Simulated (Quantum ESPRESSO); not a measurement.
Below: the infrared spectrum of NaCl, space group Fm-3m.

Computed with Quantum ESPRESSO 7.5: DFT LDA, scalar-relativistic, plane waves, PseudoDojo norm-conserving pseudopotentials. Settings: cutoff 97 Ry, 8×8×8 k-mesh, fixed occupations, acoustic sum rule “simple”.

The database entry behind the starting cell differs from later determinations by our own check (an axis about 0.4 % short against later determinations), so it need not match the best structure at ambient conditions.

Degenerate modes summed, no LO-TO term. Lines of the infrared spectrum (strongest = 100):

```
position (cm⁻¹)  lines merged  label  IR intensity, relative
            188             3    T1u                     100
```

What are the main numbers here, and why do they look so?

The strongest infrared line lies at 188 cm⁻¹ (T1u). 2 atoms give 3 optical modes at Γ; symmetry groups them and decides which can show, and 1 distinct line is stronger than 1 % of the strongest. The crystal has an inversion centre, so only odd (u) modes absorb infrared light.

Measured cost of this study's runs, whether or not they are used above (LDA, NaCl, 2 atoms, k-mesh 8×8×8, cutoff 97 Ry), on shared hosts:

| program | run | q-mesh | hardware | wall time |
| --- | --- | --- | --- | --- |
| Quantum ESPRESSO's pw.x | SCF | – | 4 MPI ranks of Arm Neoverse V2 | 6.7 s |
| Quantum ESPRESSO's ph.x | phonons by linear response | 4×4×4 | 4 MPI ranks of Arm Neoverse V2 | 42 min |
| Quantum ESPRESSO's dynmat.x | zone-centre modes, IR and Raman | – | 1 thread of Arm Neoverse V2 | 0.47 s |

Each time is that of one step. Some steps read the files of earlier runs, which need not all be listed here.

[Host names and launcher messages were left out of these logs when they were recorded.]

[Logs are printed without paths, hosts, clocks, repeated set-up lines and the standing remarks that a program may print on its own settings, such as how far it seeks lower states.]

[Hosts, paths, dates, database ids (printed as entryN), source tags and the programs' standing remarks are cut or masked in the printed files.]
